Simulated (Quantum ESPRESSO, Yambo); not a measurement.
Planning a run of Yambo 5.3.0 on AgCl (Fm-3m). The input:

```
HF_and_locXC
gw0
dyson
ppa
em1d
rim_cut
RandQpts= 1000000
RandGvec= 1 RL
EXXRLvcs= 74 Ry
VXCRLvcs= 296 Ry
Chimod= "HARTREE"
% BndsRnXp
 1 | 112 |
%
NGsBlkXp= 12 Ry
% LongDrXp
 1 | 1 | 1 |
%
% GbndRnge
 1 | 112 |
%
DysSolver= "n"
ExtendOut
PPAPntXp= 27.21138 eV
% QPkrange
 1 | 8 | 6 | 17 |
%
GfnQPdb= "E < ./gw3_fix/ndb.QP"
```

```sh
OMP_NUM_THREADS=1 mpirun -n 4 yambo -F gw4.in -J gw4,gw1_W -C gw4 > gw4.log
```

The stored states that it reads are on a 4×4×4 mesh. It takes space group Fm-3m (No. 225, cubic). Conventional cell: a = 5.597 Å, b = 5.597 Å, c = 5.597 Å, α = 90.00°, β = 90.00°, γ = 90.00°. Nearest to Ag lie 6 Cl at 2.80 Å. Cl has 6 Ag at 2.80 Å nearest. Farther neighbours and most contacts between anions are not listed.

Question: Estimate wall time and host memory on 4 MPI ranks of Arm Neoverse V1, shared host.

It took 6.2 min; on shared hardware allow 3.1 min to 12 min. Peak host memory was 1.6 GiB.

The screening grows as filled bands × empty bands × pairs of k points, times the square of the screening basis for the matrix.

[Paths, hosts, dates, memory and timing lines, banners, echoed tables and standing remarks are left out of the program output.]

[Logs are printed without paths, hosts, clocks, repeated set-up lines and the standing remarks that a program may print on its own settings, such as how far it seeks lower states.]

[Runs of the session that timed out or met a known fault of the program may be left out.]

[Hosts, paths, dates, database ids (printed as entryN), source tags and the programs' standing remarks are cut or masked in the printed files.]

[This study's Quantum ESPRESSO runs used version 7.5.]
